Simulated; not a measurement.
# Angle-resolved view of the (100) face of rock-salt YSe (8-atom slab)

How far below the vacuum do the levels of the (100) face of rock-salt YSe (8-atom slab) lie, and where along the normal do they sit?

Program: an electronic-structure code. Level of theory: DFT, LDA, plane-wave PAW, default files, scalar-relativistic, in the first sound run; inputs show where later runs differ. Results are calculated unless marked as measured.

**1. Set-up**

The structure is cubic, space group Fm-3m (No. 225). Conventional cell: a = 5.703 Å, b = 5.703 Å, c = 5.703 Å, α = 90.00°, β = 90.00°, γ = 90.00°. Nearest to Y lie 6 Se at 2.85 Å. Nearest to Se lie 6 Y at 2.85 Å. Farther neighbours and most contacts between anions are not listed.

Structure file:

```
Y Se
1.0
     0.00000    2.85150    2.85150
     2.85150    0.00000    2.85150
     2.85150    2.85150    0.00000
Y Se
1 1
Direct
  0.50000 0.50000 0.50000
  0.00000 0.00000 0.00000
```

**2. The crystal that the slab is cut from**

The crystal itself, as given and without relaxation, is the reference for what the surface changes.

Input file input.yaml:

```yaml
crystal:
  lattice:
    - [0.0, 2.8515, 2.8515]
    - [2.8515, 0.0, 2.8515]
    - [2.8515, 2.8515, 0.0]
  atoms:
    - { symbol: "Y", position: [0.5, 0.5, 0.5] }
    - { symbol: Se, position: [0.0, 0.0, 0.0] }
kpoints:
  mp_grid: { grid: [8, 8, 8] }
scf:
  occupations: { method: fermi_dirac, width: 0.02 }
  n_extra_bands: 12
hamiltonian:
  xc: lda
  pseudopotentials: { kind: paw }
output:
  forces: true
  stress: true
  efg: { contact_densities: true }
  dos:
    projected: true
    de: 0.05
    e_range: [-30, 12]
    nscf_kmesh: { grid: [12, 12, 12] }
```

Run with:

```sh
> dft run input.yaml --threads 4 --pin off --max-ram 8192MiB --backend cpu --events-out ev --progress --plain --runs-dir out
```

Numbers of over 12 decimals in the logs are rounded to 6 here.

What it wrote:

```text
scf.n_extra_bands = 12 over 14 filled bands (N_el = 27.0): the run solves 26 bands
Y: output.efg is read without spin–orbit coupling, which moves field gradients at and beside such atoms by some per cent and up to a factor of two; PAW files take it under magnetization.noncollinear and magnetization.spin_orbit
Engine: dft, x86_64-unknown-linux-gnu
Pseudopotentials: kind: paw
Pseudopotential: Y, paw, valence charge 11, recommended cutoff 420 eV (normal), Y.paw
Pseudopotential: Se, paw, valence charge 16, recommended cutoff 420 eV (normal), Se.paw
Functional definition: SPW92
  exchange = slater_x
  correlation = pw_c
Crystal: 2 atoms, lattice volume = 46.371 Å³
Basis set: ecut = 420 eV, 893 PW (Γ)
Bands: 26, of which v1, the nominal top of the filled ones, is band 14 counted from 1 (13 counted from 0)
Symmetry: 48 space group operations
Space group: Fm-3m (ITA 225), of the structure as read, at distance tolerance 3.6e-5 Å
k-points: 29 of 512
Non-local potential: Y, projectors of the file, l = 0: 3, l = 1: 2, l = 2: 2, l = 3: 1
Non-local potential: Se, projectors of the file, l = 0: 2, l = 1: 2, l = 2: 3, l = 3: 1
PAW form: soft (Blöchl's): semilocal exchange-correlation on the pseudo side does not see the compensation charge
PAW frozen core: Y, regenerated for the run's functional, and the local potential with it (the file was generated under x = pbe(κ = 0.804, μ = 0.219515), c = pbe(β = 0.066725))
PAW frozen core: Se, regenerated for the run's functional, and the local potential with it (the file was generated under x = pbe(κ = 0.804, μ = 0.219515), c = pbe(β = 0.066725))
PAW one-centre angular grid: Y, 590 points (default); XC on 64 Gauss nodes
PAW one-centre angular grid: Se, 590 points (default); XC on 64 Gauss nodes
Initial density: superposition of atomic densities (neutral atoms: chi_scale 0, normalization atom), corrected by the library's trained network
Initial wavefunctions: pseudopotential atomic-orbital guess
Functional: x = slater, c = lda
SCF iter   1: F=—  HF=-9132.629902 eV  |F-HF|=—  |Δ(HF+E_count)|=         —  Δρ=5.26e-3  dr2=4.08e-3  ethr=1.77e-3  ⟨swp⟩=6.2  Hψ=3726  notcnv=0  defer=11
preconditioner: auto → none  [insulator: Δε(μ)=0.082 eV  Ē_g=13.847 eV  σ=0.020 eV  W_gap=0.50  n_scr=14 (ndim 8)  ℏωp=16.4 eV  f_vac=0.000  D(μ)=2.07/eV (n_scr^D=14)  ε∞_Penn≈2.4]
SCF iter   2: F=—  HF=-9132.628358 eV  |F-HF|=—  |Δ(HF+E_count)|=   1.54e-3  Δρ=2.39e-3  dr2=7.72e-4  ethr=1.51e-5  ⟨swp⟩=2.0  Hψ=1128  notcnv=0  defer=102
SCF iter   3: F=—  HF=-9132.628247 eV  |F-HF|=—  |Δ(HF+E_count)|=   1.11e-4  Δρ=2.40e-4  dr2=1.20e-5  ethr=2.86e-6  ⟨swp⟩=3.0  Hψ=852  notcnv=0  defer=102
SCF iter   4: F=—  HF=-9132.628243 eV  |F-HF|=—  |Δ(HF+E_count)|=   4.03e-6  Δρ=4.34e-5  dr2=1.29e-6  ethr=4.43e-8  ⟨swp⟩=2.0  Hψ=962  notcnv=0  defer=102
iter 5 did not close the SCF: its close was put off for the readings that it lacked (scf_convergence_deferred on its scf_iter line)
SCF iter   5: F=-9132.628242 eV  HF=-9132.628242 eV  |F-HF|=7.36e-8  |Δ(HF+E_count)|=   9.18e-7  Δρ=1.06e-5  dr2=8.71e-8  ethr=4.77e-9  ⟨swp⟩=2.0  Hψ=968  notcnv=0  defer=102
SCF iter   6: F=-9132.628242 eV  HF=-9132.628242 eV  |F-HF|=8.44e-10  |Δ(HF+E_count)|=   3.04e-8  Δρ=2.19e-6  dr2=1.21e-9  ethr=3.23e-10  ⟨swp⟩=6.2  Hψ=3252  notcnv=0
SCF 1 converged in 6 iterations: F = -9132.628242 eV  dr2 = 1.21e-9
  greatest PAW one-centre occupation: 1.000 electrons in one spin orbital (limit 2), on the Se atom at site 1 (counted from 0), in its partial waves of l = 2
NSCF: frozen V_eff on 72 k-points
SCF converged after 6 iterations
Free energy (F): -9132.628242 eV
Harris-Foulkes:  -9132.628242 eV  (|F-HF|=8.44e-10)
Internal energy: -9132.625535 eV  (E = F + TS)
E sigma→0 (E₀):  -9132.626888 eV
Entropy (-TS):   -0.002707 eV (-1.354 meV/atom)
Fermi energy:    12.717011 eV
--- Per-component energies (eV) ---
  E_band       = -434.691829
  E_kinetic    = 429.028645
  E_local      = -2880.809168  (includes V_loc(G=0)·N_el)
  E_nonlocal   = -535.860463
  E_hartree    = 1348.067816
  E_xc         = -278.022275
  E_vxc        = -300.634664  (∫ρ·V_xc dr)
  E_paw        = -4551.156268  (= ΣΔE_a)
  E_vpaw       = 157.447840  (= ΣTr[D̂ρ^β])
  E_aug_tail   = -0.000596  (compensation charges beyond the density's cutoff)
  E_ewald      = -2666.420173
  E_core_change = 2.546948  (= ΣΔE_core)
  E_smearing   = -0.002707  (= −TS)
  E_closure    = -0.000000  (closes the sum)
  Σ components = -9132.628242   (vs F -9132.628242, Δ=0.00e0)
--- Forces (eV/Å), atoms counted from 1 ---
  atom   1  Y      0.00000000    -0.00000000    -0.00000000
  atom   2  Se     0.00000000    -0.00000000    -0.00000000
  max |Σ_I F_I| component: 3.31e-29 eV/Å
--- Stress (GPa, compression-positive) ---
       -2.710548      -0.000000      -0.000000
       -0.000000      -2.710548       0.000000
       -0.000000      -0.000000      -2.710548
  P = ⅓ Tr σ = -2.7105 GPa (-27.105 kbar)
--- PAW observables at the nuclei: V_zz in 10²¹ V/m², potentials from the cell's mean, atoms counted from 1 ---
  atom   1  Y  V_zz =    +0.000000   η = 0.0000   by run symmetry: forbidden
            electrostatic potential = -5717.241069 V   contact ρ = 441917.912211 e/Å³
  atom   2  Se V_zz =    +0.000000   η = 0.0000   by run symmetry: forbidden
            electrostatic potential = -4713.695548 V   contact ρ = 261612.456955 e/Å³
--- Band table (eV; the first three rows and the last of 29) ---
  k-point 0: bands = [... 10 lower, 9.7836, 9.7836, 9.7836, 12.5129, 12.5129, 12.5129, 13.3124, 13.3124, ... 8 higher]
  k-point 1: bands = [... 10 lower, 8.8383, 9.3267, 9.3267, 12.6676, 12.7957, 12.7957, 14.0276, 14.0276, ... 8 higher]
  k-point 2: bands = [... 10 lower, 7.3770, 8.5832, 8.5832, 12.9544, 13.4929, 13.4929, 15.6158, 15.6158, ... 8 higher]
  k-point 28: bands = [... 10 lower, 7.5823, 7.7148, 7.7148, 13.5844, 13.5844, 15.0643, 15.6919, 15.9661, ... 8 higher]
```

Wall time 2.6 s (4 threads of INTEL XEON PLATINUM 8581C at 2.10GHz (Emerald Rapids), shared host); peak memory 0.43 GiB; 5.5 s of CPU time.

Reading the cycles: dr2 is the Hartree energy of the density residual (eV), the measure of convergence; HF is the Harris–Foulkes estimate of the energy, which meets the free energy F at convergence.

This step gave:

| Item | Value |
| --- | --- |
| free energy | -9132.6282 eV |
| energy at zero smearing | -9132.6269 eV |
| smearing term TS | 0.002707 eV |
| Fermi energy | 12.72 eV |
| symmetry operations | 48 |
| pressure | -2.711 GPa |
| zero of energy | Fermi level |
| share of occupied states in no projected shell | 0.0044 of the occupied states in the window |
| DOS at the Fermi level | 1.023 states/eV/cell |

Simulated valence spectra by photon energy, shown to 13 eV, since a deeper line would dwarf them at some energies; the 100 % can be that line's tail at the edge; this run's widths, added to any smearing of the DOS itself: Gaussian 0.6 eV, Lorentzian 0.05 eV. Intensity against binding energy, zero at the Fermi level; values in % of the maximum within 13 eV:

```
binding energy (eV)  21.2 eV  100 eV  600 eV  1486.7 eV  9251.7 eV
               -1.0    0.173   0.144   0.162      0.124      0.107
               -0.5     1.31   0.937    1.14      0.751      0.474
                0.0     14.2    9.77    12.1       7.76       4.40
                0.5     21.0    14.2    17.9       11.4       5.93
                1.0     14.7    9.66    12.5       7.93       3.74
                1.5     8.76    5.65    7.41       4.67       2.04
                2.0     3.10    2.03    2.63       1.69      0.786
                2.5    0.689   0.623   0.663      0.591      0.543
                3.0     2.83    3.04    2.93       3.12       3.29
                3.5     14.7    15.5    15.1       15.9       16.5
                4.0     46.2    47.8    47.0       48.6       49.8
                4.5     92.1    92.4    92.3       92.6       92.8
                5.0     71.4    73.0    71.9       72.5       74.5
                5.5     35.2    41.4    37.1       39.2       46.7
                6.0     37.2    45.2    39.4       41.1       51.5
                6.5     17.2    20.7    18.1       18.5       23.2
                7.0     2.86    3.40    2.99       3.03       3.78
                7.5    0.351   0.446   0.389      0.404      0.526
                8.0    0.182   0.257   0.215      0.228      0.322
                8.5    0.124   0.199   0.159      0.171      0.266
                9.0   0.0911   0.174   0.129      0.143      0.246
                9.5   0.0705   0.165   0.113      0.128      0.247
               10.0   0.0565   0.169   0.106      0.123      0.265
               10.5   0.0463   0.185   0.105      0.125      0.302
               11.0   0.0388   0.216   0.111      0.136      0.363
               11.5        -   0.272   0.126      0.158      0.466
               12.0        -   0.373   0.156      0.200      0.648
               12.5        -   0.575   0.219      0.286       1.01
```

The spectra weight each projected shell by its atomic cross section (Dirac–Hartree–Slater) and angular factor, for linear light with the analyser at 30° from the polarisation. Broadening, on top of any smearing of the DOS itself: a Gaussian of 0.6 eV and a Lorentzian of 0.05 eV plus 0 times the binding energy (full widths), Fermi edge at 20 K. Curves are cut 10 eV under the photon energy, above any shell that the free atom's threshold puts out of reach, or at the lower edge of the window: 11.2 eV at 21.2 eV, 25.2 eV at 100 eV, 25.2 eV at 600 eV, 25.2 eV at 1486.7 eV and 25.2 eV at 9251.7 eV. Dipole terms alone, which is rough above 3 keV; no background, satellites or final-state effects.

How the area divides among the shells (%):

```
shell  21.2 eV  100 eV  600 eV  1486.7 eV  9251.7 eV
 Y 5s      0.1     1.6     0.4        0.5        1.4
 Y 4p      0.0    43.5    62.3       67.0       59.0
 Y 4d     38.1     6.3     9.5        4.3        0.6
Se 4s      0.0    30.1     9.3       10.9       27.8
Se 4p     61.7    18.5    18.4       17.2       11.2
```

At the Fermi level the DOS is 1.02 states/eV a cell, and on the broadened curves Y 4d holds 82 % of the total there.

**3. Relaxing the atoms**

System of this step: YSe. The cell holds 8 atoms: 4 Se and 4 Y. Cell: a = 4.033 Å, b = 5.703 Å, c = 24.555 Å, α = 90.0°, β = 90.0°, γ = 135.0°. It derives from YSe. How the cell was made: stoichiometric; both faces alike. Regions: L1, 2 atoms (1 Se and 1 Y); L2, 2 atoms (1 Se and 1 Y); L3, 2 atoms (1 Se and 1 Y); rest, 2 atoms (1 Y and 1 Se). Vacuum lies along c.

Levels and vacuum steps follow bond lengths, so the atoms are relaxed first. 4 atoms are held to stand for the bulk.

Input file input.yaml:

```yaml
crystal:
  lattice:
    - [4.0326299731, 0.0, 0.0]
    - [-4.0326299731, 4.0326299731, 0.0]
    - [0.0, 0.0, 24.5545]
  atoms:
    - { symbol: Se, position: [1.0, 1.0, 0.67419414] }
    - { symbol: "Y", position: [1.0, 0.5, 0.67419414] }
    - { symbol: Se, position: [1.0, 0.5, 0.558064713] }
    - { symbol: "Y", position: [1.0, 1.0, 0.558064713] }
    - { symbol: Se, position: [1.0, 1.0, 0.441935287] }
    - { symbol: "Y", position: [1.0, 0.5, 0.441935287] }
    - { symbol: "Y", position: [1.0, 1.0, 0.32580586] }
    - { symbol: Se, position: [1.0, 0.5, 0.32580586] }
kpoints:
  mp_grid: { grid: [8, 8, 1] }
scf:
  occupations: { method: fermi_dirac, width: 0.02 }
  n_extra_bands: 8
hamiltonian:
  xc: lda
  pseudopotentials: { kind: paw }
output:
  forces: true
  write_potential: true
  volumetric_format: []
relax:
  f_tol: 0.03
  max_steps: 45
  constraints: [{ sites: [2, 3, 4, 5] }]
```

What it wrote:

```text
[...]
Crystal: 8 atoms, lattice volume = 399.308 Å³
Basis set: ecut = 420 eV, 7819 PW (Γ)
Bands: 62, of which v1, the nominal top of the filled ones, is band 54 counted from 1 (53 counted from 0)
Symmetry: 16 space group operations
[...]
k-points: 15 of 64
[...]
SCF iter   1: F=—  HF=-36528.777330 eV  |F-HF|=—  |Δ(HF+E_count)|=         —  Δρ=3.78e-3  dr2=2.13e-1  ethr=1.77e-3  ⟨swp⟩=8.1  Hψ=3672  notcnv=0  defer=1
[...]
SCF iter   6: F=-36528.761481 eV  HF=-36528.761482 eV  |F-HF|=9.40e-7  |Δ(HF+E_count)|=   1.57e-5  Δρ=3.02e-5  dr2=1.26e-5  ethr=2.08e-8  ⟨swp⟩=13.1  Hψ=9117  notcnv=0
SCF 1 converged in 6 iterations: F = -36528.761481 eV  dr2 = 1.26e-5
[...]
relax step   1: F+E_penalty+E_count = -36528.76148059 eV  Δ(F+E_penalty+E_count) = +0.000e0 eV  max|allowed force component| = 1.149e0 eV/Å  Δτ_max = 0.0000 Å  (6 SCF iters, dr2 threshold 2.25e-5 eV, accepted)
[...]
iter 1 solved again at ethr=1.14e-4 eV; its pass at ethr=3.10e-3 eV (dr2=1.23e-1 eV) is discarded
[...]
SCF iter   5: F=-36529.080050 eV  HF=-36529.080074 eV  |F-HF|=2.41e-5  |Δ(HF+E_count)|=   2.29e-5  Δρ=4.47e-5  dr2=2.83e-5  ethr=7.64e-8  ⟨swp⟩=11.1  Hψ=8847  notcnv=0
SCF 2 converged in 5 iterations: F = -36529.080050 eV  dr2 = 2.83e-5
relax step   2: F+E_penalty+E_count = -36529.08005015 eV  Δ(F+E_penalty+E_count) = -3.186e-1 eV  max|allowed force component| = 8.904e-2 eV/Å  Δτ_max = 0.1981 Å  (5 SCF iters, dr2 threshold 8.25e-5 eV, accepted)
SCF iter   1: F=—  HF=-36529.081059 eV  |F-HF|=—  |Δ(HF+E_count)|=         —  Δρ=3.43e-4  dr2=8.28e-4  ethr=3.57e-6  ⟨swp⟩=3.3  Hψ=2080  notcnv=0  defer=27
[...]
SCF iter   6: F=-36529.081065 eV  HF=-36529.081065 eV  |F-HF|=7.11e-9  |Δ(HF+E_count)|=   7.05e-9  Δρ=1.65e-6  dr2=2.45e-8  ethr=9.26e-11  ⟨swp⟩=9.9  Hψ=6177  notcnv=0
SCF 3 converged in 6 iterations: F = -36529.081065 eV  dr2 = 2.45e-8
relax step   3: F+E_penalty+E_count = -36529.08106544 eV  Δ(F+E_penalty+E_count) = -1.015e-3 eV  max|allowed force component| = 1.062e-2 eV/Å  Δτ_max = 0.0129 Å  (6 SCF iters, accepted)
NSCF: frozen V_eff on 15 k-points
the band table was solved once a step of the walk had ended and its energy, with any forces and stress, was formed, with the checks that follow a solve (4561 applications of the Hamiltonian). They found nothing against the state; the energy, forces and stress were not computed again (output.eigenvalues in the input reference)
SCF converged after 6 iterations
Free energy (F): -36529.081065 eV
[...]
Internal energy: -36529.072340 eV  (E = F + TS)
E sigma→0 (E₀):  -36529.076703 eV
Entropy (-TS):   -0.008726 eV (-1.091 meV/atom)
Fermi energy:    4.500663 eV
[...]
--- Forces (eV/Å), atoms counted from 1 ---
  atom   1  Se     0.00000000     0.00000000    -0.00158174
  atom   2  Y      0.00000000     0.00000000    -0.01062339
  atom   3  Se     0.00000000     0.00000000    -0.51439186
  atom   4  Y      0.00000000     0.00000000     0.11369092
  atom   5  Se     0.00000000     0.00000000     0.51439186
  atom   6  Y      0.00000000     0.00000000    -0.11369092
  atom   7  Y      0.00000000     0.00000000     0.01062339
  atom   8  Se     0.00000000     0.00000000     0.00158174
  max |Σ_I F_I| component: 1.85e-16 eV/Å
--- Band table (eV; the first three rows and the last of 15) ---
  k-point 0: bands = [... 50 lower, 1.4184, 1.4184, 2.4337, 2.8401, 3.5858, 4.1599, 4.5472, 4.5472, ... 4 higher]
  k-point 1: bands = [... 50 lower, 1.0767, 1.1289, 2.9868, 3.3479, 3.9848, 4.5023, 4.5110, 4.6485, ... 4 higher]
  k-point 2: bands = [... 50 lower, 0.5778, 0.6007, 4.0049, 4.2564, 4.3905, 4.9425, 4.9463, 4.9933, ... 4 higher]
  k-point 14: bands = [... 50 lower, 0.8958, 0.8958, 2.6693, 2.6693, 4.2505, 4.2505, 6.2376, 6.2376, ... 4 higher]
--- Relaxed structure (3 steps of the walk, 3 accepted, 0 SCFs on fresh bases) ---
  F+E_penalty+E_count = -36529.08106544 eV   max|allowed force component| = 1.062e-2 eV/Å
  atoms:
    - { symbol: Se, position: [1.0, 1.0, 0.678622] }
    - { symbol: Y, position: [1.0, 0.5, 0.666650] }
    - { symbol: Se, position: [1.0, 0.5, 0.558064713] }
    - { symbol: Y, position: [1.0, 1.0, 0.558064713] }
    - { symbol: Se, position: [1.0, 1.0, 0.441935] }
    - { symbol: Y, position: [1.0, 0.5, 0.441935] }
    - { symbol: Y, position: [1.0, 1.0, 0.333350] }
    - { symbol: Se, position: [1.0, 0.5, 0.321378] }
```

Run time: 11 s. Hardware: 4 threads; peak memory 1.1 GiB; 40 s of CPU time.

The steps of the relaxation:

```
step  energy less that of the first step (eV)  largest force component (eV/Å)
   1                                   0.0000                          1.1487
   2                                  -0.3186                          0.0890
   3                                  -0.3196                          0.0106
```

Forces are held to the 16 operations that the run works with; a distortion that breaks them can't arise in this run.

The atoms that moved most (Å):

```
atom     dx     dy      dz  length
  Y7  0.000  0.000   0.185   0.185
  Y2  0.000  0.000  -0.185   0.185
 Se8  0.000  0.000  -0.109   0.109
 Se1  0.000  0.000   0.109   0.109
```

This step gave:

```yaml
free_energy: -36529.0811 eV
energy_at_zero_smearing: -36529.0767 eV
smearing_term_ts: 0.008726 eV
fermi_energy: 4.501 eV
symmetry_operations: 16
work_function_upper_face: 2.692 eV
work_function_lower_face: 2.692 eV
```

The relaxation ends 40 meV an atom lower, with a largest force component of 0.011 eV/Å on the free atoms.

(Part 1 of 4 ends here.)

[Logs are printed without paths, hosts, clocks, repeated set-up lines and the standing remarks that a program may print on its own settings, such as how far it seeks lower states.]

[Hosts, paths, dates, database ids (printed as entryN), source tags and the programs' standing remarks are cut or masked in the printed files.]

[Maps of the electrostatic potential energy from the program leave out the sawtooth potential of an applied field or a dipole correction, so their vacuum need not be flat; work functions include it.]
